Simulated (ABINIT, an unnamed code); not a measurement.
## RbCl (Pm-3m): elastic constants by linear response

Aim: elastic and dielectric response of RbCl (Pm-3m).

Program: ABINIT 10.8.3. Level of theory: DFT LDA, scalar-relativistic, plane waves, PseudoDojo norm-conserving pseudopotentials. Results are calculated unless marked as measured.

## 1. Starting point

It takes space group Pm-3m (No. 221, cubic). Conventional cell: a = 3.785 Å, b = 3.785 Å, c = 3.785 Å, α = 90.00°, β = 90.00°, γ = 90.00°. Nearest to Rb lie 8 Cl at 3.28 Å. Nearest to Cl lie 8 Rb at 3.28 Å. Farther neighbours and most contacts between anions are not listed.

## 2. Relaxation

Frequencies change by per cents with a per cent of volume, so the structure is first brought to rest at this level of theory.

The starting cell comes from a relaxation made beforehand in the unnamed code (LDA, PseudoDojo NC).

relax.abi

```
# relaxation
ionmov 2
optcell 2
dilatmx 1.08
ntime 40
tolmxf 1.0d-05
tolvrs 1.0d-14
prtwf 0
prtden 0
chksymtnons 0

# basis, mesh and filling
ecut 24.0
ecutsm 0.5
ngkpt 6 6 6
nshiftk 1
shiftk 0.0 0.0 0.0
istwfk *1
occopt 1
nband 8
nstep 100
diemac 9.0
prtebands 0
prtgsr 0
useylm 1

# cell and atoms
acell 3*1.0 Angstrom
rprim 
    3.785433444 0.0 0.0
    0.0 3.785433444 0.0
    0.0 0.0 3.785433444
ntypat 2
znucl 37 17
natom 2
typat 1 2
xred 
    0.0 0.0 0.0
    0.5 0.5 0.5
pp_dirpath "./pseudo"
pseudos "Rb.upf, Cl.upf"
```

Started as:

```console
$ OMP_NUM_THREADS=1 mpirun -n 2 abinit relax.abi > relax.log
```

Numbers of over 12 decimals in the logs are rounded to 6 here.

relax.abo, the main output file:

```text
[banners, grids, parts of the stress and lines that vanish by symmetry left out]
- input  file    -> relax.abi
- output file    -> relax.abo
- root for input  files -> relaxi
[...]
Symmetries : space group Pm -3 m (#221); Bravais cP (primitive cubic)
[...]
mpw =        2624          nfft =       46656          nkpt =          20
[...]
== DATASET  1 ==================================================================
[...]
cutoff_energies: {ecut:  24.0, pawecutdg:  -1.0, }
[...]
ETOT  1  -43.626169874781    -4.363E+01 1.743E-01 7.059E+01
 ETOT  2  -43.651104173455    -2.493E-02 7.664E-06 3.331E+00
 ETOT  3  -43.652138107912    -1.034E-03 1.544E-05 7.581E-01
 ETOT  4  -43.652253024482    -1.149E-04 2.933E-06 1.923E-03
 ETOT  5  -43.652253527840    -5.034E-07 9.750E-09 2.560E-04
[...]
ETOT 10  -43.652253572749     7.034E-13 5.686E-17 3.902E-14
 ETOT 11  -43.652253572750    -1.236E-12 2.053E-19 1.993E-16
 At SCF step   11       vres2   =  1.99E-16 < tolvrs=  1.00E-14 =>converged.
[...]
sigma(1 1)= -9.27611710E-08  sigma(3 2)=  0.00000000E+00
  sigma(2 2)= -9.27611710E-08  sigma(3 1)=  0.00000000E+00
  sigma(3 3)= -9.27611710E-08  sigma(2 1)=  0.00000000E+00
[...]
convergence: {deltae: -1.236E-12, res2:  1.993E-16, residm:  2.053E-19, diffor: null, }
etotal    :  -4.36522536E+01
[...]
At Broyd/MD step   1, gradients are converged :
[...]
sigma(1 1)= -9.27611710E-08  sigma(3 2)=  0.00000000E+00
  sigma(2 2)= -9.27611710E-08  sigma(3 1)=  0.00000000E+00
  sigma(3 3)= -9.27611710E-08  sigma(2 1)=  0.00000000E+00
[...]
- sigma(1 1)= -2.72912787E-03  sigma(3 2)=  0.00000000E+00
- sigma(2 2)= -2.72912787E-03  sigma(3 1)=  0.00000000E+00
- sigma(3 3)= -2.72912787E-03  sigma(2 1)=  0.00000000E+00
[...]
fcart     -0.0000000000E+00 -0.0000000000E+00 -0.0000000000E+00
           strten     -9.2761171010E-08 -9.2761171008E-08 -9.2761171003E-08
================================================================================

[key lines of the parts left out:]
pressure_GPa:   2.7291E-03
Total energy (etotal) [Ha]= -4.36522535727499E+01
```

Run time: 14 s. Hardware: 2 MPI ranks of Arm Neoverse N1, shared host.

Little changed from the start: no atom moved by 0.005 Å and no cell edge by 0.1 %.

Read from the output:

```
volume per atom : 27.12 Å³
pressure        : 0.002729 GPa
```

## 3. Ground state

The response is built on these wavefunctions, so the potential is converged far more tightly than an energy would need. The mesh is shifted off Γ, since shifted meshes converge sums over the zone faster. ecutsm smooths the kinetic energy at the cutoff, which the strain response needs since the basis changes with the cell.

gs.abi

```
# ground state
tolvrs 1.0d-16
prtden 1
prtwf 1

# basis, mesh and filling
ecut 24.0
ecutsm 0.5
ngkpt 6 6 6
nshiftk 1
shiftk 0.5 0.5 0.5
istwfk *1
occopt 1
nband 8
nstep 100
diemac 9.0
prtebands 0
prtgsr 0
useylm 1

# cell and atoms
acell 3*1.0 Angstrom
rprim 
    3.785433447 0.0 0.0
    0.0 3.785433447 0.0
    0.0 0.0 3.785433447
ntypat 2
znucl 37 17
natom 2
typat 1 2
xred 
    0.0 0.0 0.0
    0.5 0.5 0.5
pp_dirpath "./pseudo"
pseudos "Rb.upf, Cl.upf"
```

Started as:

```console
$ OMP_NUM_THREADS=1 mpirun -n 2 abinit gs.abi > gs.log
```

gs.abo, the main output file:

```text
[banners, grids, parts of the stress and lines that vanish by symmetry left out]
- input  file    -> gs.abi
- output file    -> gs.abo
- root for input  files -> gsi
[...]
Symmetries : space group Pm -3 m (#221); Bravais cP (primitive cubic)
[...]
mpw =        2070          nfft =       32768          nkpt =          10
[...]
== DATASET  1 ==================================================================
[...]
cutoff_energies: {ecut:  24.0, pawecutdg:  -1.0, }
[...]
ETOT  1  -43.599975190247    -4.360E+01 1.909E-01 3.418E+01
 ETOT  2  -43.652115731585    -5.214E-02 2.198E-05 8.778E-01
 ETOT  3  -43.652218478542    -1.027E-04 2.475E-06 1.873E-01
 ETOT  4  -43.652253315779    -3.484E-05 1.309E-06 1.219E-02
 ETOT  5  -43.652256738267    -3.422E-06 1.081E-07 2.345E-03
[...]
ETOT 13  -43.652257334140     1.549E-12 1.084E-20 1.874E-16
 ETOT 14  -43.652257334140    -5.898E-13 4.006E-22 7.869E-20
 At SCF step   14       vres2   =  7.87E-20 < tolvrs=  1.00E-16 =>converged.
[...]
sigma(1 1)=  1.31011570E-07  sigma(3 2)=  0.00000000E+00
  sigma(2 2)=  1.31011570E-07  sigma(3 1)=  0.00000000E+00
  sigma(3 3)=  1.31011570E-07  sigma(2 1)=  0.00000000E+00
[...]
convergence: {deltae: -5.898E-13, res2:  7.869E-20, residm:  4.006E-22, diffor: null, }
etotal    :  -4.36522573E+01
[...]
sigma(1 1)=  1.31011570E-07  sigma(3 2)=  0.00000000E+00
  sigma(2 2)=  1.31011570E-07  sigma(3 1)=  0.00000000E+00
  sigma(3 3)=  1.31011570E-07  sigma(2 1)=  0.00000000E+00
[...]
- sigma(1 1)=  3.85449347E-03  sigma(3 2)=  0.00000000E+00
- sigma(2 2)=  3.85449347E-03  sigma(3 1)=  0.00000000E+00
- sigma(3 3)=  3.85449347E-03  sigma(2 1)=  0.00000000E+00
[...]
fcart     -0.0000000000E+00 -0.0000000000E+00 -0.0000000000E+00
           strten      1.3101157009E-07  1.3101157010E-07  1.3101157010E-07
================================================================================

[key lines of the parts left out:]
pressure_GPa:  -3.8545E-03
```

Elapsed: 7.2 s, on 2 MPI ranks; 14 s of CPU time.

Numbers from this step:

- pressure: -0.003854 GPa

The cell stands at -0.0039 GPa, close enough for phonons.

## 4. The gap at rest

Empty bands on the ground state's density check that the gap assumed so far is there in this cell.

gap.abi

```
# empty bands on the ground state's density
iscf -2
getden_filepath "gso_DEN"
tolwfr 1.0d-12
nbdbuf 2
prtwf 0

# basis, mesh and filling
ecut 24.0
ecutsm 0.5
ngkpt 6 6 6
nshiftk 1
shiftk 0.0 0.0 0.0
istwfk *1
occopt 1
nband 12
nstep 100
diemac 9.0
prtebands 0
prtgsr 0
useylm 1

# cell and atoms
acell 3*1.0 Angstrom
rprim 
    3.785433447 0.0 0.0
    0.0 3.785433447 0.0
    0.0 0.0 3.785433447
ntypat 2
znucl 37 17
natom 2
typat 1 2
xred 
    0.0 0.0 0.0
    0.5 0.5 0.5
pp_dirpath "./pseudo"
pseudos "Rb.upf, Cl.upf"
```

Started as:

```console
$ OMP_NUM_THREADS=1 mpirun -n 2 abinit gap.abi > gap.log
```

gap.abo, the main output file:

```text
[banners, grids, parts of the stress and lines that vanish by symmetry left out]
- input  file    -> gap.abi
- output file    -> gap.abo
- root for input  files -> gapi
[...]
Symmetries : space group Pm -3 m (#221); Bravais cP (primitive cubic)
[...]
mpw =        2103          nfft =       32768          nkpt =          20
[...]
== DATASET  1 ==================================================================
[...]
cutoff_energies: {ecut:  24.0, pawecutdg:  -1.0, }
[...]
-outvars: echo values of variables after computation
            acell      1.8897261259E+00  1.8897261259E+00  1.8897261259E+00 Bohr
================================================================================
```

Wall time 9.7 s (2 MPI ranks).

Read from the output:

```yaml
gap_on_the_k_mesh: 5.098 eV
```

In this cell the gap on the mesh is 5.1 eV, indirect (smallest direct 5.2 eV), so fixed occupations hold.

## 5. Linear response at Γ

The derivative of the wavefunctions by k comes first, since the response to a field is built on it; then the field and the displacements that symmetry doesn't supply are solved at q = 0. Strain perturbations add the elastic tensor; with an inversion centre the piezoelectric one vanishes.

It reads the wavefunctions written in step 3.

dfpt_gamma.abi

```
ndtset 2

# common to the responses
getwfk_filepath "gso_WFK"
kptopt 2
nqpt 1
qpt 0.0 0.0 0.0
asr 0
chneut 0

# d/dk
rfelfd1 2
rfdir1 1 1 1
iscf1 -3
tolwfr1 1.0d-20

# displacements, field, strain
rfphon2 1
rfatpol2 1 2
rfdir2 1 1 1
rfelfd2 3
getddk2 1
rfstrs2 3
tolvrs2 1.0d-10
prtwf2 0

# basis, mesh and filling
ecut 24.0
ecutsm 0.5
ngkpt 6 6 6
nshiftk 1
shiftk 0.5 0.5 0.5
istwfk *1
occopt 1
nband 8
nstep 100
diemac 9.0
prtebands 0
prtgsr 0
useylm 1

# cell and atoms
acell 3*1.0 Angstrom
rprim 
    3.785433447 0.0 0.0
    0.0 3.785433447 0.0
    0.0 0.0 3.785433447
ntypat 2
znucl 37 17
natom 2
typat 1 2
xred 
    0.0 0.0 0.0
    0.5 0.5 0.5
pp_dirpath "./pseudo"
pseudos "Rb.upf, Cl.upf"
```

Started as:

```console
$ OMP_NUM_THREADS=1 mpirun -n 2 abinit dfpt_gamma.abi > dfpt_gamma.log
```

dfpt_gamma.abo, the main output file:

```text
[banners, grids, parts of the stress and lines that vanish by symmetry left out]
- input  file    -> dfpt_gamma.abi
- output file    -> dfpt_gamma.abo
- root for input  files -> dfpt_gammai
[...]
DATASET    1 : space group Pm -3 m (#221); Bravais cP (primitive cubic)
[...]
nfft =       32768          nkpt =         108
[...]
DATASET    2 : space group Pm -3 m (#221); Bravais cP (primitive cubic)
[...]
nfft =       32768          nkpt =         108
[...]
== DATASET  1 ==================================================================
[...]
cutoff_energies: {ecut:  24.0, pawecutdg:  -1.0, }
[...]
- 17.00000   7.00000  180309                  znucl, zion, pspdat
[...]
Perturbation : derivative vs k along direction   1
[...]
-ETOT  1  -12.017994039437     -1.202E+01 5.912E-01 0.000E+00
 ETOT  2  -12.047443712341     -2.945E-02 4.460E-03 0.000E+00
 ETOT  3  -12.047690551627     -2.468E-04 1.641E-05 0.000E+00
 ETOT  4  -12.047693102434     -2.551E-06 1.015E-07 0.000E+00
 ETOT  5  -12.047693130985     -2.855E-08 2.985E-09 0.000E+00
[...]
At SCF step   12   max residual=  1.00E-20 < tolwfr=  1.00E-20 =>converged.
[...]
Perturbation : derivative vs k along direction   2
[...]
-ETOT  1  -12.017621907981     -1.202E+01 3.388E-01 0.000E+00
[...]
At SCF step   12   max residual=  1.00E-20 < tolwfr=  1.00E-20 =>converged.
[...]
Perturbation : derivative vs k along direction   3
[...]
-ETOT  1  -12.017994037818     -1.202E+01 5.912E-01 0.000E+00
[...]
At SCF step   12   max residual=  1.00E-20 < tolwfr=  1.00E-20 =>converged.
[...]
1        1       0.8850575458   -0.0000000000
     1        2       0.0000000000    0.0000000000
     1        3       0.0000000000    0.0000000000
     2        1       0.0000000000    0.0000000000
     2        2       0.8850575458    0.0000000000
     2        3       0.0000000000    0.0000000000
     3        1       0.0000000000    0.0000000000
     3        2       0.0000000000    0.0000000000
     3        3       0.8850575457   -0.0000000000
[...]
== DATASET  2 ==================================================================
[...]
cutoff_energies: {ecut:  24.0, pawecutdg:  -1.0, }
[...]
Perturbation : displacement of atom   1   along direction   1
[...]
-ETOT  1   1.091018     -9.664E+02 3.790E+00 4.088E+01
[...]
At SCF step   10       vres2   =  6.30E-14 < tolvrs=  1.00E-10 =>converged.
[...]
Perturbation : displacement of atom   2   along direction   1
[...]
-ETOT  1   1.293484     -6.216E+02 1.506E+00 4.331E+02
[...]
At SCF step   10       vres2   =  8.09E-12 < tolvrs=  1.00E-10 =>converged.
[...]
Perturbation : homogeneous electric field along direction   1
[...]
-ETOT  1  -37.080221537397     -3.708E+01 9.259E-01 6.984E+03
[...]
At SCF step   10       vres2   =  1.98E-12 < tolvrs=  1.00E-10 =>converged.
[...]
-ETOT  1   7.727716     -2.947E+01 5.612E+00 8.601E+03
[...]
At SCF step   11       vres2   =  1.85E-12 < tolvrs=  1.00E-10 =>converged.
[...]
-ETOT  1   7.725785     -2.947E+01 4.128E+00 8.600E+03
[...]
-ETOT  1   7.727716     -2.947E+01 5.612E+00 8.601E+03
[...]
-ETOT  1  0.927110     -1.695E+01 7.596E-01 1.241E+03
[...]
-ETOT  1  0.927204     -1.695E+01 7.596E-01 1.241E+03
[...]
At SCF step    8       vres2   =  2.07E-11 < tolvrs=  1.00E-10 =>converged.
[...]
-ETOT  1  0.927110     -1.695E+01 7.596E-01 1.241E+03
[...]
ETOT  7  0.167550     -8.553E-11 1.047E-12 1.178E-09
 ETOT  8  0.167550     -1.211E-12 1.741E-14 1.621E-11
 At SCF step    8       vres2   =  1.62E-11 < tolvrs=  1.00E-10 =>converged.
[...]
Dielectric tensor, in cartesian coordinates,
[...]
1    4   1    4         2.9024804911        -0.0000000000
   1    4   2    4        -0.0000000000        -0.0000000000
   1    4   3    4        -0.0000000000        -0.0000000000
   2    4   1    4        -0.0000000000        -0.0000000000
   2    4   2    4         2.9024804911        -0.0000000000
   2    4   3    4        -0.0000000000        -0.0000000000
   3    4   1    4        -0.0000000000        -0.0000000000
   3    4   2    4        -0.0000000000        -0.0000000000
   3    4   3    4         2.9024804911        -0.0000000000
  Effective charges, in cartesian coordinates,
[...]
1    1   1    4         1.2342601738         0.0000000000
   2    1   1    4         0.0000000000         0.0000000000
   3    1   1    4         0.0000000000         0.0000000000
   1    2   1    4        -1.2331124513         0.0000000000
   2    2   1    4         0.0000000000         0.0000000000
[...]
Effective charges, in cartesian coordinates,
[...]
Rigid-atom elastic tensor , in cartesian coordinates,
[...]
Rigid-atom proper piezoelectric tensor, in cartesian coordinates,
[...]
2    4   2    6         0.0000000000         0.0000000000
   2    4   3    6         0.0000000000         0.0000000000
   3    4   1    5         0.0000000000         0.0000000000
   3    4   2    5         0.0000000000         0.0000000000
   3    4   3    5         0.0000000000         0.0000000000
   3    4   1    6         0.0000000000         0.0000000000
   3    4   2    6         0.0000000000         0.0000000000
   3    4   3    6         0.0000000000         0.0000000000
  Phonon wavevector (reduced coordinates) :  0.00000  0.00000  0.00000
 Phonon energies in Hartree :
[...]
Phonon frequencies in cm-1    :
- -5.255065E-01 -5.255064E-01 -5.255061E-01  1.201043E+02  1.201043E+02
-  1.201043E+02
  Phonon at Gamma, with non-analyticity in the
[...]
Phonon energies in Hartree :
[...]
Phonon frequencies in cm-1    :
- -5.255065E-01 -5.255064E-01 -5.242830E-01  1.201043E+02  1.201043E+02
-  1.827585E+02
  Phonon at Gamma, with non-analyticity in the
[...]
Phonon energies in Hartree :
[...]
Phonon frequencies in cm-1    :
- -5.255065E-01 -5.255061E-01 -5.242833E-01  1.201043E+02  1.201043E+02
-  1.827585E+02
  Phonon at Gamma, with non-analyticity in the
[...]
Phonon energies in Hartree :
[...]
Phonon frequencies in cm-1    :
- -5.255064E-01 -5.255061E-01 -5.242834E-01  1.201043E+02  1.201043E+02
-  1.827585E+02
[...]
fcart2     0.0000000000E+00  0.0000000000E+00  0.0000000000E+00
           strten2     0.0000000000E+00  0.0000000000E+00  0.0000000000E+00
================================================================================
```

Elapsed: 3.6 min, on 2 MPI ranks; 7.2 min of CPU time.

Numbers from this step:

- miss of the charge sum rule: 0.001148 e
- largest acoustic frequency at the zone centre before the sum rule: -0.53 cm⁻¹
- highest optical zone-centre mode (no LO-TO term): 120.1 cm⁻¹
- lowest optical zone-centre mode: 120.1 cm⁻¹
- mean high-frequency dielectric constant: 2.902
- largest Born charge in size (third of the trace): 1.234 e

Born charge (rows field, columns displacement), before the sum rule (e), principal values of the symmetric part by kind of site:

```
atom  atoms with these values    low  middle   high   mean
 Rb1                        1   1.23    1.23   1.23   1.23
 Cl2                        1  -1.23   -1.23  -1.23  -1.23
```

In full for Rb1:

```
1.23 0.00 0.00
0.00 1.23 0.00
0.00 0.00 1.23
```

High-frequency dielectric tensor:

```
2.90 0.00 0.00
0.00 2.90 0.00
0.00 0.00 2.90
```

The acoustic modes at Γ come out as far as 0.5 cm⁻¹ from zero, where they should vanish, a small numerical error; the Born charges miss their sum rule by 0.0011 e, which is good.

[end of part 1 of 3]

[Host names and launcher messages were left out of these logs when they were recorded.]

[Logs are printed without paths, hosts, clocks, repeated set-up lines and the standing remarks that a program may print on its own settings, such as how far it seeks lower states.]

[Hosts, paths, dates, database ids (printed as entryN), source tags and the programs' standing remarks are cut or masked in the printed files.]
